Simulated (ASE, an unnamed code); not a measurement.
# How settings change the result for TiSi2(101) slab (72 atoms), part 2 of 2

Aim: see how far forces and energy of TiSi2(101) slab (72 atoms) move when the settings change, and what each change costs. A setting counts as converged where the r.m.s. difference of forces stays under 1 % of the r.m.s. force.

unnamed code; Kohn-Sham DFT, PBE, PAW (set soft_2), plane waves.

So far. Step 7 (Cutoff 250 eV): Forces differ from the reference by 27 meV/Å r.m.s., 6.6 % of their size, far over a tolerance of 1 %; the energy by +378 meV/atom. The setting is coarser than the default on purpose.

The database entry behind the starting cell is an old determination (1939), so it need not match the best structure at ambient conditions.

**9. The reference in detail (continued)**

Valence density in the ca plane at fractional y = 0.016, with atoms of Ti and Si within 0.2 Å of it. It is the smooth field of the valence electrons, not physical close to the nuclei.

Ten steps, logarithmic in the rise over the least value, from '0' (0.0 e/Å³) to '9' (9.3 e/Å³), each cell a mean:
```
00122322222223332233322222222222233211000000
01223333222223331133322222333332222210000000
01232233322222332233222223322333222110000000
01232123322222333333222223321233222211000000
01233233332222223322223333332333322221000000
01233333333322222222233333333333333321000000
00122332223332233333333332333323333321000000
00112222222323332333333322222222333321000000
00123432222223331233322222344422233221000000
00147874222222332233222222578742222211000000
00269986322222233332222223699963222211000000
00269985333222233332222223699853222211000000
00146764333332222222223333467632333321000000
00123332233332223322233332233322333321000000
00122222223333357753233322223222333321000000
01223332222222479974222222233322223221000000
01233333222222489984222222333332222211000000
01232223222222368863222222321233222211000000
01232123322222235532222223321233222211000000
01233233333332222222233333333333222211000000
01123333223332233332233332333332233211000000
00122222223333333333333322222222233211000000
```
Columns run along c (16.0 Å, from fractional 0.21 to 0.87 of the cell), rows up along a (8.2 Å). Atoms in or near the plane, at fractional coordinates: Ti at (0.29, 0.49), Si at (0.29, 0.83), Si at (0.29, 0.17), Ti at (0.46, 0.25), Si at (0.46, 0.58), Si at (0.46, 0.92), Ti at (0.63, 0.50), Si at (0.63, 0.83), Si at (0.63, 0.17).

Electrostatic potential energy in the ca plane at fractional y = 0.016, with atoms of Ti and Si within 0.2 Å of it. With pseudopotentials it is smooth inside the atoms' cores, unlike the true potential.

Ten even steps from '0' (-47 eV) to '9' (9 eV), each cell a mean:
```
99999999999999988899999998300279999999888998
99999999999999864579999997200168999998646899
99999999999999620048999998400279999986101589
99999999999998600038999998755689988984000489
99999999999999730158888899888899888886101689
99999999999999875678888899988999888888656898
99999999999999988899988899876789888899888998
99999999999999998899988998521479888999888998
99999999999999876789999997200168999998666899
99999999999998743358999997200168999986333689
99999999999998532237999998632589999984222489
99999999999998532247898999877899999985222589
99999999999998753468888899988999888987434789
99999999999999877789988899877899888998777898
99999999999999988899988898644579988999888998
99999999999999987789999997422368999998777898
99999999999999752368999997322358999987323689
99999999999998610048999998533479999985000489
99999999999998500038999998765789999985000489
99999999999999731268988899988899988887313689
99999999999999877789988899988899888898777898
99999999999999998899988898755789888999989998
```
Columns run along c (16.0 Å, from fractional 0.05 to 0.70 of the cell; values clipped at the 3rd and 97th percentile), rows up along a (8.2 Å). Atoms in or near the plane, at fractional coordinates: Ti at (0.29, 0.49), Si at (0.29, 0.83), Si at (0.29, 0.17), Ti at (0.46, 0.25), Si at (0.46, 0.58), Si at (0.46, 0.92), Ti at (0.63, 0.50), Si at (0.63, 0.83), Si at (0.63, 0.17).

Mean Löwdin charges: Si -0.11, Ti +0.44 e (they miss 1.1 % of the electrons, so they add up to more than the cell's charge). Charges this small depend on the projection, at times even in sign. Within 0.4 eV of the Fermi level the largest share is Ti d (63 % of the projected weight). The potential stands 4.20 eV above the Fermi level over the upper face and 4.20 eV under the lower one, a reading of the work function, with no dipole correction.

**10. Distances and neighbours**

Bonds and neighbours are counted at the geometry of the runs.

Normalised to the volume that the atoms fill. Pair distribution functions g(r), in bins of 0.2 Å:

```
r (Å)  total  Si-Si  Si-Ti  Ti-Ti
 2.30   0.06   0.06   0.06   0.00
 2.50   2.84   2.10   4.29   0.00
 2.70   3.69   2.79   5.52   0.00
 2.90   0.50   0.35   0.78   0.00
 3.10   1.02   1.50   0.00   3.20
 3.30   0.97   1.50   0.00   2.79
 3.50   0.00   0.00   0.00   0.00
 3.70   0.00   0.00   0.00   0.00
 3.90   0.00   0.00   0.00   0.00
 4.10   0.79   0.62   1.16   0.00
 4.30   1.35   0.96   2.07   0.00
 4.50   0.97   0.86   1.24   0.33
 4.70   1.62   2.37   0.03   5.02
 4.90   0.97   1.49   0.00   2.75
 5.10   0.00   0.00   0.00   0.00
 5.30   0.77   0.57   1.17   0.00
 5.50   1.89   1.40   2.85   0.00
 5.70   0.65   0.52   0.95   0.00
 5.90   0.50   0.75   0.00   1.47
 6.10   0.03   0.03   0.00   0.11
 6.30   0.60   0.40   0.93   0.00
 6.50   1.24   1.05   1.64   0.35
 6.70   0.84   1.18   0.15   2.27
 6.90   0.25   0.39   0.00   0.71
 7.10   0.19   0.12   0.31   0.00
 7.30   2.00   1.62   2.85   0.15
 7.50   0.82   1.01   0.43   1.62
 7.70   0.48   0.69   0.00   1.52
```

The surroundings of Si22, picked at random, nearest first, numbered as they follow in the input and with coordinates relative to it.

```
atom      x      y      z  distance (Å)  Löwdin charge (e)     Fx     Fy  Fz (eV/Å)
Si22   0.00   0.00   0.00          0.00              -0.07   0.38  -0.76      -0.94
Ti27  -0.65   1.16   2.03          2.42               0.35  -0.31   1.01       1.15
Si12   0.73   2.40  -0.04          2.51              -0.08  -0.28   0.05      -0.05
 Ti1  -0.67  -1.39  -2.10          2.60               0.55   0.36   0.61       0.23
Si10   0.71  -2.52   0.00          2.61              -0.09  -0.27   0.12      -0.40
 Ti7  -2.72  -0.07  -0.02          2.72               0.39   0.17   0.16      -0.22
 Ti8   1.37   1.08  -2.10          2.73               0.55   0.04   0.43      -0.03
Si21  -1.34   1.08  -2.12          2.74              -0.27  -0.12  -0.03       0.35
Si45  -1.36  -1.21   2.07          2.76              -0.07  -0.20  -0.18       0.20
Si15   2.76  -0.03   0.00          2.76              -0.07  -0.09  -0.33      -0.22
Ti32   1.43  -1.25   2.04          2.79               0.37  -0.41   0.36       0.38
```

**11. Summary of results**

```json
{
  "free energy per atom": "-1257.3650 eV/atom",
  "r.m.s. force component": "0.4155 eV/Å",
  "potential in mid-vacuum, over the Fermi level": "4.199 eV",
  "wall time of the 6 DFT runs": "23 min"
}
```

In words: Tightening the reference moves its forces by 0.011 % with cutting off the images along the normal, within the tolerance. No finished run tests a higher cutoff or a denser k-mesh on its own, so convergence there is open, and in a cell without a clear gap sampling can be the largest error. Of the other numerical variants, cutoff 300 eV (1.9 %), cutoff 250 eV (6.6 %) and Γ point alone (41 %) lie over 1 %. The change to functional BLYP moves the forces by 96 meV/Å r.m.s. (23 %).

In the run with isolated slab (cell lengthened by the program): the potential stands 4.19 eV above the Fermi level over the upper face and 4.19 eV under the lower one, a reading of the work function. In the reference run: 12 levels are partly filled, by over 2 % (on the run's k-points): no clear gap opens at this level. Levels of broken or missing bonds inside a gap of the host would look the same. The potential stands 4.20 eV above the Fermi level over the upper face and 4.20 eV under the lower one, a reading of the work function, with no dipole correction.

What to keep in mind: The geometry was built by rule, was displaced at random and isn't relaxed at this level: its force components are 0.42 eV/Å r.m.s.

Wall times in the study that this comes from, which may hold more runs than are used here (TiSi2, 72 atoms), on shared hosts:

| program | run | level | k-mesh | cutoff | hardware | runs | wall time |
| --- | --- | --- | --- | --- | --- | --- | --- |
| ASE | building the cell | – | – | – | 1 thread of Intel Xeon at 2.80GHz (Skylake/Cascade Lake) | 1 | 2.2 s |
| unnamed code | SCF and DOS | PBE | 2×2×1 | 420 eV | 4 threads of AMD EPYC 7R43 (Zen 3) | 2 | 4.4 to 9.3 min each |
| unnamed code | SCF and DOS | BLYP | 2×2×1 | 420 eV | 4 threads of AMD EPYC 7R43 (Zen 3) | 1 | 4.3 min |
| unnamed code | SCF and DOS (altered settings) | PBE | 1×1×1 | 420 eV | 4 threads of AMD EPYC 7R43 (Zen 3) | 1 | 55 s |
| unnamed code | SCF and DOS (altered settings) | PBE | 2×2×1 | 300 eV | 4 threads of AMD EPYC 7R43 (Zen 3) | 1 | 2 min |
| unnamed code | SCF and DOS (altered settings) | PBE | 2×2×1 | 250 eV | 4 threads of AMD EPYC 7R43 (Zen 3) | 1 | 96 s |

[Logs are printed without paths, hosts, clocks, repeated set-up lines and the standing remarks that a program may print on its own settings, such as how far it seeks lower states.]

[Hosts, paths, dates, database ids (printed as entryN), source tags and the programs' standing remarks are cut or masked in the printed files.]
